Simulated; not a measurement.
**A low-energy model for NaFeO2 (R-3m): bands, U and J**

Wanted: the parameters of a Hubbard-Kanamori model for NaFeO2 (R-3m).

Main program and level: unnamed code; non-magnetic PBEsol, then constrained RPA, plane waves, PAW.

The database entry behind the starting cell differs from later determinations by our own check (an axis about 1.0 % short against later determinations), so it need not match the best structure at ambient conditions.

**1. Starting point**

The structure is trigonal, space group R-3m (No. 166). Conventional cell: a = 3.019 Å, b = 3.019 Å, c = 15.934 Å, α = 90.00°, β = 90.00°, γ = 120.00°. Na has 6 O at 2.49 Å nearest. Nearest to Fe lie 6 O at 1.95 Å. Nearest to O lie 3 Fe at 1.95 Å and 3 Na at 2.49 Å. Farther neighbours and most contacts between anions are not listed.

The cell and positions come from the Crystallography Open Database and are kept as given unless a step says otherwise. The program's search for lower electronic states was switched off, so nothing shows that the state found is the lowest. The default PAW set here is soft_2. Its files were made with PBE.

**2. PBEsol bands and orbital weights**

This step: DFT, PBEsol, plane waves, PAW.

input.yaml

```yaml
crystal:
  lattice:
    - [-2.35498977, -2.35498977, -4.4895597]
    - [-2.35498977, -4.4895597, -2.35498977]
    - [-4.4895597, -2.35498977, -2.35498977]
  atoms:
    - { symbol: Na, position: [0.0, 0.0, 0.0] }
    - { symbol: Fe, position: [0.5, 0.5, 0.5] }
    - { symbol: O, position: [0.778, 0.778, 0.778] }
    - { symbol: O, position: [0.222, 0.222, 0.222] }
kpoints:
  mp_grid: { grid: [8, 8, 8] }
  band_path:
    path:
      - [[0.0, 0.0, 0.0], [0.5, 0.5, 0.5], [0.81538735, 0.18461265, 0.5]]
      - [[0.5, -0.18461265, 0.18461265], [0.5, 0.0, 0.0], [0.0, 0.0, 0.0], [0.34230633, -0.34230633, 0.0]]
      - [[0.65769367, 0.0, 0.34230633], [0.5, 0.0, 0.5], [0.0, 0.0, 0.0]]
    npoints: 10
hamiltonian:
  xc: pbesol
scf:
  occupations: { method: gaussian, width: 0.08 }
  n_extra_bands: 19
  max_iter: 150
  lower_state_search: "off"
output:
  eigenvalues: true
  fatbands: true
  write_density: true
  write_potential: true
  elf: true
  volumetric_format: npy
```

The run is started by

```bash
$ dft run input.yaml --threads 4 --pin off --max-ram 9216MiB --backend cpu --events-out ev --progress --plain --runs-dir out
```

Numbers of over 12 decimals in the logs are rounded to 6 here.

The log of the run:

```text
basis.fft_grid_basis auto: the FFT boxes are laid along the combinations [[1, -1, 0], [0, 1, 0], [0, -1, 1]] of the cell's own vectors, 3.019, 5.590 and 3.019 Å long. The dense box has 24×40×24 points. Along the cell's own vectors, as sized, it would have 40×40×40, 2.78 times as many. Of the 12 symmetry operations that the crystal satisfies within crystal.symmetry.tolerance (time reversal apart; of a slab, those that [...]
scf.n_extra_bands = 19 over 19 filled bands (N_el = 37.0): the run solves 38 bands
Engine: dft, aarch64-unknown-linux-gnu
Pseudopotentials: kind: paw
Pseudopotential: Na, paw, valence charge 9, recommended cutoff 420 eV (normal), Na.paw
Pseudopotential: Fe, paw, valence charge 16, recommended cutoff 420 eV (normal), Fe.paw
Pseudopotential: O, paw, valence charge 6, recommended cutoff 420 eV (normal), O.paw
Functional definition: PBEsol
  exchange = pbesol_x
  correlation = pbesol_c
Crystal: 4 atoms, lattice volume = 41.917 Å³
Basis set: ecut = 420 eV, 803 PW (Γ), FFT grids on a1−a2, a2, −a2+a3
Bands: 38, of which v1, the nominal top of the filled ones, is band 19 counted from 1 (18 counted from 0)
Symmetry: 12 space group operations
Space group: R-3m (ITA 166), of the structure as read, at distance tolerance 3.5e-5 Å
k-points: 65 of 512
Non-local potential: Na, projectors of the file, l = 0: 3, l = 1: 2, l = 2: 1
Non-local potential: Fe, projectors of the file, l = 0: 3, l = 1: 2, l = 2: 3, l = 3: 1
Non-local potential: O, projectors of the file, l = 0: 2, l = 1: 2, l = 2: 1
PAW form: soft (Blöchl's): semilocal exchange-correlation on the pseudo side does not see the compensation charge
PAW frozen core: Na, regenerated for the run's functional, and the local potential with it (the file was generated under x = pbe(κ = 0.804, μ = 0.219515), c = pbe(β = 0.066725))
PAW frozen core: Fe, regenerated for the run's functional, and the local potential with it (the file was generated under x = pbe(κ = 0.804, μ = 0.219515), c = pbe(β = 0.066725))
PAW frozen core: O, regenerated for the run's functional, and the local potential with it (the file was generated under x = pbe(κ = 0.804, μ = 0.219515), c = pbe(β = 0.066725))
PAW one-centre angular grid: Na, 110 points (default); XC on 64 Gauss nodes
PAW one-centre angular grid: Fe, 590 points (default); XC on 64 Gauss nodes
PAW one-centre angular grid: O, 110 points (default); XC on 64 Gauss nodes
Initial density: superposition of atomic densities (neutral atoms: chi_scale 0, normalization atom), corrected by the library's trained network
Initial wavefunctions: pseudopotential atomic-orbital guess
Functional: x = pbesol(κ = 0.804, μ = 0.123457), c = pbesol(β = 0.046)
SCF iter   1: F=—  HF=-7046.637069 eV  |F-HF|=—  |Δ(HF+E_count)|=         —  Δρ=1.96e-2  dr2=1.07e-1  ethr=1.77e-3  ⟨swp⟩=5.6  Hψ=10671  notcnv=0  defer=319
preconditioner: auto → LDOS  [metal: Δε(μ)=0.031 eV  Ē_g=25.950 eV  σ=0.080 eV  W_gap=0.21  n_scr=16 (ndim 8)  ℏωp=29.8 eV  f_vac=0.083  D(μ)=4.69/eV (n_scr^D=60)  β→1.0]
SCF iter   2: F=—  HF=-7046.627076 eV  |F-HF|=—  |Δ(HF+E_count)|=   9.99e-3  Δρ=1.66e-2  dr2=6.44e-2  ethr=2.88e-4  ⟨swp⟩=2.1  Hψ=4040  notcnv=0  defer=920
SCF iter   3: F=—  HF=-7046.611347 eV  |F-HF|=—  |Δ(HF+E_count)|=   1.57e-2  Δρ=4.52e-3  dr2=7.57e-3  ethr=1.74e-4  ⟨swp⟩=2.0  Hψ=2695  notcnv=0  defer=920
SCF iter   4: F=—  HF=-7046.610726 eV  |F-HF|=—  |Δ(HF+E_count)|=   6.21e-4  Δρ=3.58e-3  dr2=3.95e-3  ethr=2.05e-5  ⟨swp⟩=1.8  Hψ=1923  notcnv=0  defer=920
SCF iter   5: F=—  HF=-7046.610208 eV  |F-HF|=—  |Δ(HF+E_count)|=   5.18e-4  Δρ=1.51e-3  dr2=7.75e-4  ethr=1.07e-5  ⟨swp⟩=1.0  Hψ=1550  notcnv=0  defer=920
SCF iter   6: F=—  HF=-7046.610088 eV  |F-HF|=—  |Δ(HF+E_count)|=   1.21e-4  Δρ=2.67e-4  dr2=2.02e-5  ethr=2.10e-6  ⟨swp⟩=2.0  Hψ=1742  notcnv=0  defer=920
SCF iter   7: F=—  HF=-7046.610082 eV  |F-HF|=—  |Δ(HF+E_count)|=   5.66e-6  Δρ=6.79e-5  dr2=1.55e-6  ethr=5.45e-8  ⟨swp⟩=1.2  Hψ=1899  notcnv=0  defer=920
SCF iter   8: F=-7046.610082 eV  HF=-7046.610082 eV  |F-HF|=1.18e-11  |Δ(HF+E_count)|=   9.74e-8  Δρ=9.99e-6  dr2=2.50e-8  ethr=2.70e-10  ⟨swp⟩=7.3  Hψ=12214  notcnv=0
SCF 1 converged in 8 iterations: F = -7046.610082 eV  dr2 = 2.50e-8
  greatest PAW one-centre occupation: 1.000 electrons in one spin orbital (limit 2), on the Fe atom at site 1 (counted from 0), in its partial waves of l = 0
NSCF: frozen V_eff on 73 k-points
SCF converged after 8 iterations
Free energy (F): -7046.610082 eV
Harris-Foulkes:  -7046.610082 eV  (|F-HF|=1.18e-11)
Internal energy: -7046.593580 eV  (E = F + TS)
E sigma→0 (E₀):  -7046.601831 eV
Entropy (-TS):   -0.016502 eV (-4.125 meV/atom)
Fermi energy:    10.098791 eV
--- Per-component energies (eV) ---
  E_band       = -501.796360
  E_kinetic    = 817.672033
  E_local      = -4788.896188  (includes V_loc(G=0)·N_el)
  E_nonlocal   = 431.744329
  E_hartree    = 1913.299546
  E_xc         = -300.565500
  E_vxc        = -387.294042  (∫ρ·V_xc dr)
  E_paw        = -1889.457163  (= ΣΔE_a)
  E_vpaw       = -401.619958  (= ΣTr[D̂ρ^β])
  E_aug_tail   = 0.005577  (compensation charges beyond the density's cutoff)
  E_ewald      = -3230.700686
  E_core_change = 0.304471  (= ΣΔE_core)
  E_smearing   = -0.016502  (= −TS)
  E_closure    = -0.000000  (closes the sum)
  Σ components = -7046.610082   (vs F -7046.610082, Δ=0.00e0)
--- Band table (eV; the first three rows and the last of 65) ---
  k-point 0: bands = [... 15 lower, 7.4933, 9.2239, 9.2239, 10.3290, 12.1273, 12.5601, 12.5601, 16.9727, ... 15 higher]
  k-point 1: bands = [... 15 lower, 7.4113, 9.4440, 9.5130, 10.3180, 12.0301, 12.4444, 12.7794, 17.4038, ... 15 higher]
  k-point 2: bands = [... 15 lower, 7.5689, 9.6317, 9.8206, 10.1792, 11.3700, 12.2870, 14.0489, 17.9150, ... 15 higher]
  k-point 64: bands = [... 15 lower, 7.4616, 9.2276, 9.2276, 10.3453, 12.5840, 12.5840, 13.5667, 15.9682, ... 15 higher]
```

Elapsed: 3.2 s, on 4 threads of Arm Neoverse V1, shared host; peak memory 0.39 GiB.

The column dr2 measures how far the density is from self-consistency, as an energy; F and HF (Harris–Foulkes) agree once it is small.

The electronic bands at the labelled points (eV, zero at the Fermi level):

```tsv
point	band 15	band 16	band 17	band 18	band 19	band 20	band 21	band 22
Γ	-2.61	-2.61	-0.87	-0.87	0.23	2.03	2.46	2.46
halfway	-2.62	-2.62	-0.87	-0.87	0.25	2.47	2.47	2.67
T	-2.64	-2.64	-0.87	-0.87	0.25	2.49	2.49	3.47
halfway	-3.89	-2.68	-0.47	-0.22	-0.04	1.22	1.98	4.52
H2	-3.99	-3.73	-0.92	-0.07	0.02	1.58	1.67	6.65
jump to H0	-3.99	-3.73	-0.92	-0.07	0.02	1.58	1.67	6.65
halfway	-4.02	-3.62	-0.80	-0.25	0.02	1.55	1.83	6.72
L	-4.23	-3.47	-0.70	-0.40	-0.21	1.52	2.26	6.54
halfway	-3.58	-2.53	-0.47	-0.28	0.08	1.27	2.19	3.95
Γ	-2.61	-2.61	-0.87	-0.87	0.23	2.03	2.46	2.46
halfway	-3.98	-2.54	-0.43	-0.11	-0.04	1.51	1.74	4.36
S0	-3.95	-3.82	-0.93	-0.05	0.00	1.59	1.65	6.78
jump to S2	-3.95	-3.82	-0.93	-0.05	0.00	1.59	1.65	6.78
halfway	-3.93	-3.34	-0.83	-0.30	-0.04	1.60	1.93	5.93
F	-4.15	-3.21	-0.80	-0.40	-0.23	1.61	2.27	5.45
halfway	-3.58	-2.56	-0.52	-0.28	0.04	1.49	2.20	3.72
Γ	-2.61	-2.61	-0.87	-0.87	0.23	2.03	2.46	2.46
```

Of the projections kept (Fe 3d, O 2p), the largest for each band there; the rest of the weight can lie on other orbitals:

```tsv
point	band 15	band 16	band 17	band 18	band 19	band 20	band 21	band 22
Γ	O 2p 0.99	O 2p 0.99	Fe 3d 0.99	Fe 3d 0.99	Fe 3d 0.76	O 2p 0.05	Fe 3d 0.56	Fe 3d 0.56
T	O 2p 0.99	O 2p 0.99	Fe 3d 0.99	Fe 3d 0.99	Fe 3d 0.72	Fe 3d 0.56	Fe 3d 0.56	O 2p 0.32
H2	O 2p 0.73	O 2p 0.86	Fe 3d 0.98	Fe 3d 0.86	Fe 3d 0.82	Fe 3d 0.66	Fe 3d 0.65	O 2p 0.03
H0	O 2p 0.73	O 2p 0.86	Fe 3d 0.98	Fe 3d 0.86	Fe 3d 0.82	Fe 3d 0.66	Fe 3d 0.65	O 2p 0.03
L	O 2p 0.98	O 2p 0.94	Fe 3d 0.94	Fe 3d 1.00	Fe 3d 0.84	Fe 3d 0.67	Fe 3d 0.57	O 2p 0.07
Γ	O 2p 0.99	O 2p 0.99	Fe 3d 0.99	Fe 3d 0.99	Fe 3d 0.76	O 2p 0.05	Fe 3d 0.56	Fe 3d 0.56
```

Valence density in the ac plane of the conventional cell at fractional y = 0.000, with atoms of Na and Fe and O within 0.2 Å of it. It is the smooth field of the valence electrons, not physical close to the nuclei.

Ten steps, logarithmic in the rise over the least value, from '_' (0 e/Å³) to '@' (22 e/Å³), each cell a mean:
```
%%##++::____________..--**##
__________..........________
______....::::::::::..______
..........::::::::::........
**++==--::::::::::::::--++++
##**++--::....__....::==++**
----::..____________....::--
______________..____________
____________________________
__________........__________
----::....::::::::::..::::--
@@@@##==::........::--++##@@
@@%%**==::::::::::::::==##%%
::..........::::::........::
____________________________
______________..____________
____________________________
====--::..__________..::--==
####++==::..........::==**##
++==--::::::::::::::::--====
____......::::::::::......__
________..::::::::....______
::....__________________....
%%%%**--____________..==##%%
```
Columns run along a (3.0 Å), rows up along c (15.9 Å), edges of the conventional cell, whose origin can differ from the input's. Atoms in or near the plane, at fractional coordinates: Na at (0.00, 0.00), Fe at (0.00, 0.50), O at (0.00, 0.22), O at (0.00, 0.78).

Electrostatic potential energy in the ac plane of the conventional cell at fractional y = 0.000, with atoms of Na and Fe and O within 0.2 Å of it. With pseudopotentials it is smooth inside the atoms' cores, unlike the true potential.

Ten even steps from '_' (-43 eV) to '@' (13 eV), each cell a mean:
```
::::++##%%@@@@@@@@@@%%##==::
@@@@@@@@@@@@@@@@@@@@@@@@@@@@
@@@@@@@@@@@@@@@@@@@@@@@@@@@@
@@@@@@@@@@%%######%%@@@@@@@@
--==**%%@@%%%%%%%%%%@@%%++==
__..==##@@@@@@@@@@@@@@**--..
%%%%@@@@@@@@@@@@@@@@@@@@@@%%
@@@@@@@@@@@@%%%%%%@@@@@@@@@@
@@@@@@@@@@@@@@%%@@@@@@@@@@@@
@@@@@@@@@@@@@@@@@@@@@@@@@@@@
**##%%%%@@@@@@@@@@@@@@%%####
____..==##@@@@@@@@@@##--..__
__..::++%%@@@@@@@@@@##==::..
%%%%@@@@@@@@@@@@@@@@@@@@@@%%
@@@@@@@@@@@@@@@@@@@@@@@@@@@@
@@@@@@@@@@@@%%%%%%@@@@@@@@@@
@@@@@@@@@@@@@@%%@@@@@@@@@@@@
**##%%@@@@@@@@@@@@@@@@@@%%##
__..--##@@@@@@@@@@@@@@**::__
++**##@@@@%%####%%%%@@%%##**
@@@@@@@@@@%%%%%%%%%%@@@@@@@@
@@@@@@@@@@@@@@@@@@@@@@@@@@@@
%%%%@@@@@@@@@@@@@@@@@@@@%%%%
____--##%%@@@@@@@@@@%%**::__
```
Columns run along a (3.0 Å; values clipped at the 3rd and 97th percentile), rows up along c (15.9 Å), edges of the conventional cell, whose origin can differ from the input's. Atoms in or near the plane, at fractional coordinates: Na at (0.00, 0.00), Fe at (0.00, 0.50), O at (0.00, 0.22), O at (0.00, 0.78).

(Continued in part 2 of 2.)

[Paths, hosts, dates, memory and timing lines, banners, echoed tables and standing remarks are left out of the program output.]

[Logs are printed without paths, hosts, clocks, repeated set-up lines and the standing remarks that a program may print on its own settings, such as how far it seeks lower states.]

[Runs of the session that timed out or met a known fault of the program may be left out.]

[Hosts, paths, dates, database ids (printed as entryN), source tags and the programs' standing remarks are cut or masked in the printed files.]
